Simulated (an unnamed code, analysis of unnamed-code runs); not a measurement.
# SrAl2S4 (Cccm):V_Sr, thermodynamic levels from a 56-atom cell

Charge states of V_Sr in SrAl2S4 (Cccm), set against the band edges. Model: a cell of 56 host atoms with 1 Sr taken out.

Calculated with the unnamed code; place-levels on PBEsol runs: charge-transition levels and formation energies with image-charge correction and potential alignment at the atomic sites.

### 1. The starting structure

The cell holds 55 atoms: 7 Sr, 16 Al and 32 S. Cell: a = 14.695 Å, b = 11.978 Å, c = 11.937 Å, α = 75.8°, β = 52.2°, γ = 52.0°. It derives from SrAl2S4 (space group Cccm). Nearest the centre at fractional (0.875, 0.375, 0.125): S30 at 3.07 Å, S26 at 3.07 Å, S34 at 3.07 Å, S37 at 3.07 Å, S46 at 3.11 Å, S42 at 3.11 Å, S43 at 3.11 Å, S44 at 3.11 Å.

The host's dielectric constants go in as inputs: (5.15, 4.65, 4.64) for the electrons alone, (9.32, 8.46, 7.92) with the ions, from a response run on this crystal (DFPT, PBEsol) at that run's own cell.

The cell's shortest repeat is 11.8 Å.

### 2. The runs of each charge state

Levels follow from differences of total energies between charge states, each relaxed by itself.

Each atom starts 0.05 Å or so off its site in a random direction: a symmetric start keeps its symmetry, and would miss off-centre moves and Jahn–Teller distortions. Forces are taken at the zone centre alone. The cell holds 1 electron more than the neutral one, with a uniform background that keeps it neutral on the whole. The electron count is odd, so at least one spin is unpaired; this run locks the moment at 1 μB.

The sampling was tested on the host first: at the k-points planned (1x1x1 Gamma-centred) its energy lies 0.005 eV an atom from the dense-mesh value, under the bound of 0.02 eV set for this test; that bounds the host's error, not the defect's.

One of the inputs; charge, spin and start change from state to state.

qm1_M1.relax_smeared/input.yaml

```yaml
crystal:
  lattice:
    - [0.0, 10.36681709, 10.41477452]
    - [5.91708563, 0.0, 10.41477452]
    - [5.91708563, 10.36681709, 0.0]
  atoms:
    - { symbol: Sr, position: [0.375, 0.875, 0.125] }
    - { symbol: Sr, position: [0.375, 0.875, 0.625] }
    - { symbol: Sr, position: [0.875, 0.375, 0.125] }
[... 5 atom lines left out ...]
    - { symbol: Al, position: [0.11860939, 0.88139061, 0.11981368] }
[... 1 atom line left out ...]
    - { symbol: Al, position: [0.61860939, 0.38139061, 0.11981368] }
    - { symbol: Al, position: [0.61860939, 0.38139061, 0.61981368] }
    - { symbol: Al, position: [0.38139061, 0.61860939, 0.38018632] }
[... 1 atom line left out ...]
    - { symbol: Al, position: [0.88139061, 0.11860939, 0.38018632] }
    - { symbol: Al, position: [0.88139061, 0.11860939, 0.88018632] }
[... 1 atom line left out ...]
    - { symbol: Al, position: [0.36981368, 0.13018632, 0.86860939] }
    - { symbol: Al, position: [0.86981368, 0.63018632, 0.36860939] }
    - { symbol: Al, position: [0.86981368, 0.63018632, 0.86860939] }
    - { symbol: Al, position: [0.13018632, 0.36981368, 0.13139061] }
    - { symbol: Al, position: [0.13018632, 0.36981368, 0.63139061] }
    - { symbol: Al, position: [0.63018632, 0.86981368, 0.13139061] }
[... 3 atom lines left out ...]
    - { symbol: S, position: [0.82363615, 0.17636385, 0.09106717] }
[... 3 atom lines left out ...]
    - { symbol: S, position: [0.67636385, 0.32363615, 0.40893283] }
[... 3 atom lines left out ...]
    - { symbol: S, position: [0.84106717, 0.65893283, 0.07363615] }
[... 2 atom lines left out ...]
    - { symbol: S, position: [0.15893283, 0.34106717, 0.92636385] }
[... 4 atom lines left out ...]
    - { symbol: S, position: [0.91743096, 0.41743096, 0.33256904] }
    - { symbol: S, position: [0.91743096, 0.41743096, 0.83256904] }
    - { symbol: S, position: [0.08256904, 0.08256904, 0.16743096] }
[... 1 atom line left out ...]
    - { symbol: S, position: [0.58256904, 0.58256904, 0.16743096] }
[... 8 atom lines left out ...]
    - { symbol: S, position: [0.91743096, 0.91743096, 0.83256904] }
  supercell: [1, 1, 1]
  defects: [{ vacancy: 2 }]
total_charge: -1
basis:
  ecutwfc: 420
  xc_grid: 2
hamiltonian:
  xc: pbesol
kpoints:
  mp_grid: { grid: [1, 1, 1] }
magnetization:
  spin_polarized: true
  initial_magnetization: 1
  spin_locking: { lock_magnetization: hard }
scf:
  occupations: { method: fermi_dirac, width: 0.01 }
  max_iter: 100
output:
  forces: true
  charged_corrections: { epsilon: [5.15, 4.65, 4.64], static_epsilon: [9.32, 8.46, 7.92] }
relax:
  f_tol: 0.01
  max_steps: 80
  random_displacement: { amplitude: 0.05, seed: 7221 }
checkpoint:
  write: "../qm1_M1.relax_smeared.run"
  compress: false
  write_wavefunctions: true
  write_every: 100000
```

Started as:

```
$ dft run input.yaml --threads 4 --pin off --max-ram 7536MiB --backend cpu --events-out ev --progress --plain --runs-dir out
```

The run of this state that the levels use, under PBEsol:

qm1_M1.point/input.yaml

```yaml
crystal:
  checkpoint: "../qm1_M1.relax_smeared.run"
  host: checkpoint
total_charge: -1
basis:
  ecutwfc: 420
  xc_grid: 2
hamiltonian:
  xc: pbesol
kpoints:
  mp_grid: { grid: [1, 1, 1] }
magnetization:
  spin_polarized: true
  initial_magnetization: 1
  spin_locking: { lock_magnetization: hard }
scf:
  occupations: { method: fermi_dirac, width: 0.01 }
  max_iter: 100
output:
  forces: true
  eigenvalues: true
  charged_corrections:
    epsilon: [5.15, 4.65, 4.64]
    static_epsilon: [9.32, 8.46, 7.92]
    defect_position: [0.875, 0.375, 0.125]
  eigenstates: { localisation: true }
  populations: true
  efg: {}
checkpoint:
  read: "../qm1_M1.relax_smeared.run"
  write: "../qm1_M1.point.run"
  compress: false
  write_wavefunctions: false
  write_every: 100000
```

Relaxations under PBEsol at the zone centre alone; times on 4 threads of Arm Neoverse V2, shared host:

```
charge  moment (μB)  occupations    outcome  steps  largest displacement against the far atoms (Å)  time
    −1            1  fermi-dirac  converged      5                                            0.11  73 s
     0            0  fermi-dirac  converged      5                                            0.11  33 s
     0            2  fermi-dirac  converged      5                                            0.12  73 s
```

Single points under PBEsol at the zone centre alone; times on 4 threads of Arm Neoverse V2, shared host:

```
charge  moment (μB)  occupations    outcome   time
    −1            1  fermi-dirac  converged   14 s
     0            0  fermi-dirac  converged  5.1 s
     0            2  fermi-dirac  converged   15 s
```

Distances (Å) from the ideal centre to the nearest atoms after relaxation with PBEsol:

```
charge  moment (μB)      1.      2.      3.      4.      5.      6.
    −1            1  S 3.09  S 3.10  S 3.10  S 3.10  S 3.16  S 3.16
     0            0  S 3.09  S 3.09  S 3.09  S 3.09  S 3.15  S 3.15
     0            2  S 3.09  S 3.09  S 3.09  S 3.10  S 3.14  S 3.14
```

### 3. place-levels, PBEsol

A charged cell interacts with its images and the background, and its potential has another zero than the host's. place-levels removes the first by a point-charge model, screened by the static dielectric constant since the ions have relaxed around the charge, and the second by comparing potentials at atoms far from the defect.

The host is a run of the defect-free crystal in the same cutoffs, grids and k-points, so that basis and sampling errors cancel in part in the differences. Its band edges come from a run of the primitive cell that searches the zone for them. The host is run in a cell of 28 atoms on a matching mesh. Chemical potentials are energies per atom of Sr (fcc), run with the same functional and cutoff.

levels.point.yaml

```yaml
host:
  run: host.point.run
  levels_from: { run: edges.point.run }
states: [qm1_M1.point.run, q0.point.run, q0_M2.point.run]
geometry_from:
  qm1_M1.point.run: qm1_M1.relax_smeared.run
  q0.point.run: q0.relax_smeared.run
  q0_M2.point.run: q0_M2.relax_smeared.run
  host.point.run: host.relax.run
chemical_potentials:
  Sr:
    energy: -3492.215259
    dataset: "<sha256 of the dataset>"
epsilon: [5.15, 4.65, 4.64]
static_epsilon: [9.32, 8.46, 7.92]
vertical:
  - { from: qm1_M1.point.run, to: qm1_M1.point_neutral.run }
```

Started as:

```
$ dft place-levels levels.point.yaml -- --threads 4 --pin off --max-ram 7536MiB
```

Numbers of over 12 decimals in the logs are rounded to 6 here.

The log of the run:

```text
[... repeated set-up lines and file paths are left out, and long positions are rounded to six places ...]
(0/-1) 0.315 eV above the valence edge, 3.486 eV under the conduction edge
formation energy of charge 0: +7.888 eV with the Fermi level at the valence edge
formation energy of charge -1: +8.203 eV with the Fermi level at the valence edge
vertical -1 to 0: no energy, since no alignment is typed
  the change from vertical[0].from (qm1_M1.point.run) to vertical[0].to (qm1_M1.point_neutral.run): by its potential at epsilon [5.15, 4.65, 4.64] it stands at 0.874 0.376 0.126, with an rms radius of about 5.2 Å (3.0 3.0 3.0 Å across the planes of the cell's [...]
  edges by pbesol of host.levels_from (edges.point.run), its mesh sampled to repeats of 31.24 Å (the valence edge +0.035 eV and the conduction edge -0.022 eV from those of the host's own run), gap 3.801 eV; the host is sampled to repeats of 11.83 Å
  the defect's cells are sampled to repeats of 11.83 Å, like sampling
  charge 0: +0.000 eV for its dipole among its images, +0.000 omitted
  states[2] (q0_M2.point.run): levels filled in part (TS 0.004 eV): its energy is of no whole electron's
  charge -1: -61224.6519 eV with its correction of +0.600 eV, at epsilon [9.32, 8.46, 7.92], aligned at sites: -0.3769 eV, mean over 17 atomic sites at or beyond 5.92 Å from the defect at [0.8750, 0.3750, 0.1250], with +0.003087 for the charge's moments and [...]
  states[0] (qm1_M1.point.run): levels filled in part (TS 0.006 eV): its energy is of no whole electron's
  charge 0: states[1] (q0.point.run) stands 0.026 eV higher, with a moment of 0.00 μB against 2.00
  states[1] (q0.point.run): levels filled in part (TS 0.019 eV): its energy is of no whole electron's
  of states[2] (q0_M2.point.run): its only k-point is the zone centre, where a defect's energies can be off by tenths of an eV or more: see "From the zone centre to a mesh" in the quickstart; [...]
  of states[0] (qm1_M1.point.run): it parts from the run at its places by a charge that spreads by about 3 Å along one vector (1.6 Å or more is wide), by its potential at epsilon [5.15, 4.65, 4.64], taken for that of held ions (one typed too small widens it), [...]
  of states[1] (q0.point.run): its only k-point is the zone centre, where a defect's energies can be off by tenths of an eV or more: see "From the zone centre to a mesh" in the quickstart; [...]
  vertical[0].from (qm1_M1.point.run): levels filled in part (TS 0.006 eV): its energy is of no whole electron's
  of vertical[0].from (qm1_M1.point.run): its only k-point is the zone centre, where a defect's energies can be off by tenths of an eV or more: see "From the zone centre to a mesh" in the quickstart; [...]
  vertical[0].to (qm1_M1.point_neutral.run): levels filled in part (TS 0.020 eV): its energy is of no whole electron's
  of vertical[0].to (qm1_M1.point_neutral.run): its only k-point is the zone centre, where a defect's energies can be off by tenths of an eV or more: see "From the zone centre to a mesh" in the quickstart; [...]
```

It took 0.21 s on 4 threads of Arm Neoverse V2, shared host.

Levels between the charges placed, in eV above the valence top:

```csv
,gap (eV),(0/−1)
PBEsol,3.80,0.31
```

Corrections by state:

| charge | moment (μB) | image terms and alignment (eV) | band filling (eV) | ε used | over the lowest of its charge, as the program ranks them, band filling apart (eV) |
| --- | --- | --- | --- | --- | --- |
| 0 | 2.0 | 0.000 | - | - | 0.000 |
| −1 | 1.0 | 0.600 | - | principal values (7.92, 8.46, 9.32) | 0.000 |
| 0 | 0.0 | 0.000 | - | - | 0.026 |

The charged structures listed were also run neutral, and place-levels reads from each pair, by the potential or the spins, how wide the charge is by which they differ; that can be the carrier of either run.

```csv
charge,rms radius (Å),spread where it is widest against the cell (Å),wide from (Å),reading
−1,5.2,2.98,1.60,wide
```

The neutral runs of these pairs need not share the spin of the lowest neutral state, and very wide values only mean spread over the cell.

From the program's caveats on the states, each cut to its opening words:

- charge 0 (2 μB), −1 (1 μB), 0: its only k-point is the zone centre, where a defect's energies can be off by tenths of an eV or more
- charge 0 (2 μB): its alignment with the host at atomic sites is doubtful: the mean over the far sites moves by +0.0584 eV from their farther parts to their nearer, more than [...]
- charge −1 (1 μB): it parts from the run at its places by a charge that spreads by about 3 Å along one vector (1.6 Å or more is wide), by its potential at epsilon [5.15, 4.65, [...]
- charge −1 (1 μB): its displacements don't fall off away from the defect: farther atoms stand 0.011 Å off the host's places
- charge 0: its alignment with the host at atomic sites is doubtful: the mean over the far sites moves by +0.0639 eV from their farther parts to their nearer, more than [...]

Chemical potentials of the elements' reference phases, run alike. Formation energies (elemental references), with the Fermi level at the valence top and at the conduction bottom (gap 3.80 eV):

| charge | at valence top (eV) | at conduction bottom (eV) | correction included (eV) |
| --- | --- | --- | --- |
| 0 | 7.89 | 7.89 | 0.00 |
| −1 | 8.20 | 4.40 | 0.60 |

```tsv
Fermi level (eV)	lowest formation energy (eV)
0.00	7.89
0.35	7.86
0.69	7.51
1.04	7.17
1.38	6.82
1.73	6.48
2.07	6.13
2.42	5.78
2.76	5.44
3.11	5.09
3.46	4.75
3.80	4.40
```

### 4. Outcome

* gap of the host: 3.80 eV (PBEsol)
* level (0/minus 1): 0.31 eV above the valence top
* lowest of the charges placed, just above the valence top (0.02 eV): 0
* lowest of the charges placed, just below the conduction bottom (0.02 eV): −1
* lowest formation energy at mid-gap of the charges run, elemental references: 6.30 eV

In words: Of the charges placed (−1 and 0), the lowest changes at 0.31 eV (0/−1) above the valence top, in a gap of 3.80 eV. (0/−1) lies nearer to a band edge than the share of the finite-size correction in it (0.60 eV), and that correction holds for a localised charge alone. Charges above 0 and below −1 were not placed, so these runs say nothing of levels that involve them. States placed: 0 at 2 μB and 0 μB; −1 at 1 μB. Other spin states or structures, where not listed, weren't placed. The program doubts the alignment of potentials for at least one state, a sign that the cell is small. Limits: sampling at the zone centre alone can move energies of charged and open-shell states by tenths of an eV or more in cells of this size; PBEsol makes the gap too small and tends to spread out bound carriers.

[Logs are printed without paths, hosts, clocks, repeated set-up lines and the standing remarks that a program may print on its own settings, such as how far it seeks lower states.]

[Hosts, paths, dates, database ids (printed as entryN), source tags and the programs' standing remarks are cut or masked in the printed files.]

[Where a table of states has a column of steps, it counts the stored structures, which are thinned; the runs took as many ionic steps or more.]

[A defect's name tells the site on which it was built; relaxed atoms can leave that site.]

[For some hosts the program warned that the k-mesh of the response run may be too coarse for force constants and the static dielectric constant; such warnings are not shown here.]
